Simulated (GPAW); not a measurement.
Computed results, one entry a study.

```
KBr: optical spectrum from first principles
1.0
     0.00000    3.30000    3.30000
     3.30000    0.00000    3.30000
     3.30000    3.30000    0.00000
Br K
1 1
Direct
  0.50000 0.50000 0.50000
  0.00000 0.00000 0.00000
# method: DFT, PBE, plane-wave PAW (GPAW data sets), scalar-relativistic, RPA, optical limit (and 2 further levels or steps)
# program: GPAW 26.7.0
# settings of one run: response mesh 9×9×9, line width 0.15 eV, local field cutoff 50 eV, cutoff 500 eV, RPA kernel
# cost: 3 runs, 80 s in all on 1 thread of Arm Neoverse V2, shared host (the runs of this entry)
# notes: Excitons and phonon-assisted transitions are missing; PBE gaps are as a rule too small, which pulls the onset down and ε∞ up. Distinct maxima of Im ε, read by a parabola through the highest points, lie at 6.46 eV (1.7), 6.95 eV (2.8), 9.98 eV (2.6) and 10.43 eV (2.4).
# electronic dielectric constant ε∞, mean over x, y and z (by symmetry where fewer were run) (RPA): 2.36
# main peak of Im epsilon, first axis: 6.95 eV
```

[Machine, clock and banner lines and Python warnings are left out of the logs.]

[Logs are printed without paths, hosts, clocks, repeated set-up lines and the standing remarks that a program may print on its own settings, such as how far it seeks lower states.]

[Hosts, paths, dates, database ids (printed as entryN), source tags and the programs' standing remarks are cut or masked in the printed files.]
